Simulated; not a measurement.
# Al2O3 (R-3c): Si_O, q = −1, part 2 of 2

Wanted: the geometry of Si_O at charge −1 in Al2O3 (R-3c), and the states that it brings. We take a cell of 80 host atoms with 1 O taken out and 1 Si put in.

Plane-wave PAW DFT, PBEsol; relaxation and single points of a defect supercell at fixed charge in a uniform background.

So far: Starting point; Geometry, PBEsol.

## 3. Levels and charges at this geometry

Level of this step: plane-wave PAW DFT, PBEsol; single point of a charged defect supercell on the structure relaxed with PBEsol; PAW set soft_1.

Defect states can disperse in a cell of this size, so the energy is taken again at a 2×2×2 shifted mesh, on the relaxed structure. This run also reports how far each state near the gap is spread, and the spin density at the nuclei.

The sampling is now a 2×2×2 shifted mesh.

qm1_M1.point/input.yaml reads:

```yaml
crystal:
  checkpoint: "../qm1_M1.relax.run"
  host: checkpoint
total_charge: -1
basis:
  ecutwfc: 420
  xc_grid: 2
hamiltonian:
  xc: pbesol
  pseudopotentials: { kind: paw, paw: { folder: soft_1 }, xc_functional: pbe }
kpoints:
  mp_grid: { grid: [2, 2, 2], shift: [0.5, 0.5, 0.5] }
magnetization:
  spin_polarized: true
  initial_magnetization: 1
  spin_locking: { lock_magnetization: hard }
scf:
  occupations: { method: fermi_dirac, width: 0.01 }
  max_iter: 80
output:
  forces: true
  eigenvalues: true
  charged_corrections:
    epsilon: [3.29, 3.29, 3.26]
    static_epsilon: [9.66, 9.66, 11.75]
    defect_position: [0.625, 0.277916, 0.472084]
  eigenstates: { localisation: true }
  populations: true
  efg: {}
checkpoint:
  read: "../qm1_M1.relax.run"
  write: "../qm1_M1.point.run"
  compress: false
  write_wavefunctions: false
  write_every: 100000
```

On the command line:

```sh
> dft run input.yaml --threads 4 --pin off --max-ram 7536MiB --backend cpu --events-out ev --progress --plain --runs-dir out
```

Numbers of over 12 decimals in the logs are rounded to 6 here.

What it wrote:

```text
[...]
crystal.checkpoint: the structure is that of <dir>, a `relax` run, at its step 6: its result, under pbesol at a charge of -1 e; 80 atoms read, 0 with a starting moment; crystal.structure_sha256 for this input is
[...]
Crystal: 80 atoms, lattice volume = 684.717 Å³
Basis set: ecut = 420 eV, 13355 PW (Γ), exchange–correlation on 144×144×144 points (8 copies of the dense FFT grid, shifted against one another)
Bands: 272, of which v1, the nominal top of the filled ones, is band 192 counted from 1 (191 counted from 0)
Symmetry: 1 space group operations
[...]
k-points: 4 of 8 (time reversal used)
[...]
Stability of the state it starts from, as read at its close in the collinear treatment: not read negative (Ritz values of 1 − χ₀K, real part plus size of imaginary part, from 1.1 to 1.6, by its mixing steps under no symmetry); [...]
Starting moments: Σ|m| = 1 μB on 80 of 80 sites; this step starts from the density that it was given
[...]
iter 1 solved again at ethr=3.67e-7 eV; its pass at ethr=3.10e-3 eV (dr2=1.41e-3 eV) is discarded
[...]
SCF iter   7: F=-43868.539845 eV  HF=-43868.539845 eV  |F-HF|=1.24e-9  |Δ(HF+E_count)|=  1.46e-11  Δρ=4.53e-7 (↑4.39e-7 ↓4.53e-7)  dr2=3.59e-9  dr2_m=4.30e-11  M=1.000 μB ∫|m|=1.090 μB  ethr=1.20e-11  ⟨swp⟩=3.0  Hψ=4889  notcnv=0
SCF 1 converged in 7 iterations: F = -43868.539845 eV  dr2 = 3.59e-9
[...]
SCF converged after 7 iterations
[...]
Magnetization: 1.0000 μB (192.0000 up, 191.0000 down)
Absolute magnetization: 1.0939 μB (∫|ρ↑−ρ↓|, with the PAW one-centre terms)
[...]
Per-site moments (μB) at R_I (Å): [(4.9935541957379e-5, 0.758123), (-0.000893927, 0.736551), (-5.782865808647226e-8, 0.762073), [... 77 left out ...]
Free energy (F): -43868.539845 eV
[...]
Internal energy: -43868.539845 eV  (E = F + TS)
E sigma→0 (E₀):  -43868.539845 eV
Fermi energy:    12.038129 (↑ 12.874303, ↓ 11.888240) eV
[...]
--- Forces (eV/Å), atoms counted from 1 ---
  atom   1  Al    -0.00261092     0.00072520     0.00076680
  atom   2  Al    -0.02307046    -0.00220285     0.00434448
  [... 13 atoms left out ...]
  atom  16  O      0.01390084     0.02274911     0.00619434
  [... 24 atoms left out ...]
  atom  41  Al     0.01492302     0.01903347    -0.00238730
  [... 3 atoms left out ...]
  atom  45  O     -0.00137019    -0.00503652    -0.00219501
  [... 3 atoms left out ...]
  atom  49  Si    -0.01284222     0.01300769    -0.00097376
  [... 3 atoms left out ...]
  atom  53  Al     0.01006397    -0.01080128    -0.01196159
  atom  54  Al     0.00437606    -0.01236693     0.01108147
  [... 2 atoms left out ...]
  atom  57  O      0.00425536    -0.00158718     0.00339336
  atom  58  O     -0.02074242     0.00824905    -0.01163793
  [... 21 atoms left out ...]
  atom  80  O     -0.02485777    -0.00382533    -0.00794732
  max |Σ_I F_I| component: 9.02e-7 eV/Å
--- PAW observables at the nuclei: V_zz in 10²¹ V/m², potentials from the cell's mean, atoms counted from 1 ---
  [... 2 lines on atoms farther from the defect left out ...]
  atom   2  Al V_zz =    -6.587627   η = 0.2934   by run symmetry: allowed
            electrostatic potential = -1233.290822 V   contact ρ = 10085.812756 e/Å³   contact ρ_s (e/Å³): all electrons -0.192168, valence -0.193842
  [... 26 lines on atoms farther from the defect left out ...]
  atom  16  O  V_zz =    +3.876745   η = 0.2489   by run symmetry: allowed
[...]
atom  41  Al V_zz =    -6.586467   η = 0.2975   by run symmetry: allowed
[...]
atom  45  O  V_zz =    -3.032885   η = 0.6135   by run symmetry: allowed
[...]
atom  49  Si V_zz =   +14.180078   η = 0.1349   by run symmetry: allowed
[...]
atom  53  Al V_zz =    -4.334589   η = 0.0401   by run symmetry: allowed
[...]
atom  54  Al V_zz =    -4.347932   η = 0.0406   by run symmetry: allowed
[...]
atom  57  O  V_zz =    -3.026507   η = 0.6162   by run symmetry: allowed
[...]
atom  58  O  V_zz =    -3.632689   η = 0.8161   by run symmetry: allowed
[...]
atom  80  O  V_zz =    +3.880516   η = 0.2519   by run symmetry: allowed
[...]
F Makov-Payne    = n/a  (the rows are of the electrons' constant alone; dft place-levels tells what screens the charge)
[...]
--- Band table (eV; the first three rows and the last of 8) ---
[...]
[... further k-points left out ...]
--- Löwdin populations: 80 sites ---
  site symbol       q [e]    m [muB]
     0     Al      1.7514    -0.0001
     1     Al      1.9391     0.0034
  [... 13 atoms left out ...]
    15      O      6.7924     0.0016
  [... 24 atoms left out ...]
    40     Al      1.9389     0.0033
  [... 3 atoms left out ...]
    44      O      6.7652     0.0477
  [... 3 atoms left out ...]
    48     Si      4.5752     0.6286
  [... 3 atoms left out ...]
    52     Al      1.8808     0.0553
    53     Al      1.8808     0.0547
  [... 2 atoms left out ...]
    56      O      6.7653     0.0477
    57      O      6.7916     0.0129
  [... 21 atoms left out ...]
    79      O      6.7924     0.0017
  spilling = 0.008113 (of n_electrons = 383.000000)
```

It took 58 s on 4 threads of Intel Xeon Gold 6455B (Sapphire Rapids), shared host; peak memory 4 GiB; 3.5 min of CPU time.

Under PBEsol at a 2×2×2 shifted mesh the largest force component on this structure is 0.02 eV/Å.

From eigenstates.tsv, first k-point; energies on the run's zero. The participation number counts the atoms that a state is spread over, of 80; bands count from 0.

| spin | band | energy (eV) | occupation | participation | largest share on | share |
| --- | --- | --- | --- | --- | --- | --- |
| down | 185 | 7.494 | 1.00 | 30.3 | O47 | 0.09 |
| down | 186 | 7.542 | 1.00 | 27.2 | O58 | 0.08 |
| down | 187 | 7.606 | 1.00 | 21.5 | O80 | 0.12 |
| down | 188 | 7.775 | 1.00 | 18.3 | Si49 | 0.13 |
| down | 189 | 10.883 | 1.00 | 5.8 | Si49 | 0.37 |
| down | 190 | 11.318 | 1.00 | 5.8 | Si49 | 0.38 |
| down | 191 | 12.475 | 0.00 | 5.0 | Si49 | 0.42 |
| down | 192 | 14.148 | 0.00 | 78.0 | O48 | 0.02 |
| down | 193 | 15.550 | 0.00 | 76.5 | O48 | 0.02 |
| down | 194 | 16.197 | 0.00 | 33.8 | Si49 | 0.09 |
| down | 195 | 16.302 | 0.00 | 29.5 | Si49 | 0.10 |
| up | 186 | 7.525 | 1.00 | 32.3 | O18 | 0.07 |
| up | 187 | 7.595 | 1.00 | 26.3 | O80 | 0.10 |
| up | 188 | 7.688 | 1.00 | 20.2 | O58 | 0.12 |
| up | 189 | 10.716 | 1.00 | 5.8 | Si49 | 0.37 |
| up | 190 | 11.104 | 1.00 | 5.8 | Si49 | 0.38 |
| up | 191 | 11.611 | 1.00 | 4.5 | Si49 | 0.44 |
| up | 192 | 14.129 | 0.00 | 78.0 | O48 | 0.02 |
| up | 193 | 15.522 | 0.00 | 76.1 | O48 | 0.02 |
| up | 194 | 16.068 | 0.00 | 27.9 | Si49 | 0.10 |
| up | 195 | 16.211 | 0.00 | 27.1 | Si49 | 0.11 |
| up | 196 | 16.274 | 0.00 | 44.5 | Si49 | 0.07 |

Under PBEsol at the first k-point of a 2×2×2 shifted mesh, the highest filled state is spin up, spread over 5 of 80 atoms, and the lowest empty one, 0.86 eV above it, is spin down, spread over 5 of 80 atoms.

Valence electrons by atom (Löwdin), nearest atoms first, with the excess over far atoms of the same element, which can also hold differences between inequivalent host sites (the log counts sites from 0):

| atom | distance from the centre (Å) | electrons | excess |
| --- | --- | --- | --- |
| Si49 | 0.20 | 4.575 | - |
| Al54 | 2.08 | 1.881 | 0.130 |
| Al53 | 2.08 | 1.881 | 0.130 |
| Al41 | 2.21 | 1.939 | 0.188 |
| Al2 | 2.22 | 1.939 | 0.188 |
| O80 | 2.68 | 6.792 | 0.012 |
| O16 | 2.68 | 6.792 | 0.012 |
| O45 | 2.76 | 6.765 | -0.015 |

The largest moments in the atoms' spheres: Si49 0.18, O45 0.04, O57 0.04, O65 0.02, O47 0.02, Al53 0.01 μB.

Isotropic hyperfine couplings from the contact spin densities (Fermi contact term with core polarisation, no dipolar part), the largest:

| atom | isotope | distance from the centre (Å) | contact spin density (e/Å³) | A (MHz) |
| --- | --- | --- | --- | --- |
| Al53 | 27Al | 2.08 | 0.951 | 164.3 |
| Al54 | 27Al | 2.08 | 0.940 | 162.4 |
| O45 | 17O | 2.76 | 0.797 | -71.6 |
| O57 | 17O | 2.76 | 0.797 | -71.6 |
| Al41 | 27Al | 2.21 | -0.193 | -33.3 |
| Al2 | 27Al | 2.22 | -0.192 | -33.2 |
| Si49 | 29Si | 0.20 | 0.209 | -27.5 |
| Al12 | 27Al | 4.69 | 0.148 | 25.6 |
| Al61 | 27Al | 4.68 | 0.148 | 25.6 |
| O65 | 17O | 2.89 | 0.178 | -16.0 |

## 4. Outcome

```
charge                                                                 : −1
total moment                                                           : 1.00 μB, locked in the input
energy gained in the first finished relaxation of this state as set up : 7.54 eV, from the randomly displaced start
largest displacement from the ideal sites                              : 0.37 Å
neighbours of Si49                                                     : Al 2.12, Al 2.12, Al 2.23, Al 2.24, O 2.77, O 2.77, O 2.82, O 2.82 Å
correction by place-levels, image charge and alignment (PBEsol)        : 0.10 eV
move of Si49 off its site                                              : 0.20 Å
highest filled state at the first k-point                              : spin up, spread over 5 of 80 atoms
lowest empty state at the first k-point                                : 0.86 eV above it, spin down, spread over 5 of 80 atoms
largest contact hyperfine coupling                                     : 164 MHz (27Al, Al53)
```

In words: At charge −1 the cell relaxes by 7.54 eV from its start (a figure that depends in part on that start) in its first finished relaxation; after the last one (PBEsol) atoms stand up to 0.37 Å from the ideal sites; at the first k-point the highest filled state is spread over 5 of 80 atoms and the lowest empty one lies 0.86 eV above it. place-levels (PBEsol) holds charge −1 at 1 μB, and puts (0/−1) at 4.40 eV and (−1/−2) at 5.26 eV above the valence top, with a gap of 6.04 eV. The energy fell by 7.542 eV from the randomly displaced start; against the sites as typed, Al41 ends farthest off, by 0.37 Å, once the mean shift is taken out. Against a neutral run at the same places, place-levels reads the difference in charge as narrow (0.98 Å where it is widest against the cell, wide from 1.36 Å); the carrier so read can be that of either run. Keep in mind: PBEsol makes the gap too small and tends to spread out bound carriers.

[Logs are printed without paths, hosts, clocks, repeated set-up lines and the standing remarks that a program may print on its own settings, such as how far it seeks lower states.]

[Hosts, paths, dates, database ids (printed as entryN), source tags and the programs' standing remarks are cut or masked in the printed files.]

[A defect's name tells the site on which it was built; relaxed atoms can leave that site.]

[For some hosts the program warned that the k-mesh of the response run may be too coarse for force constants and the static dielectric constant; such warnings are not shown here.]
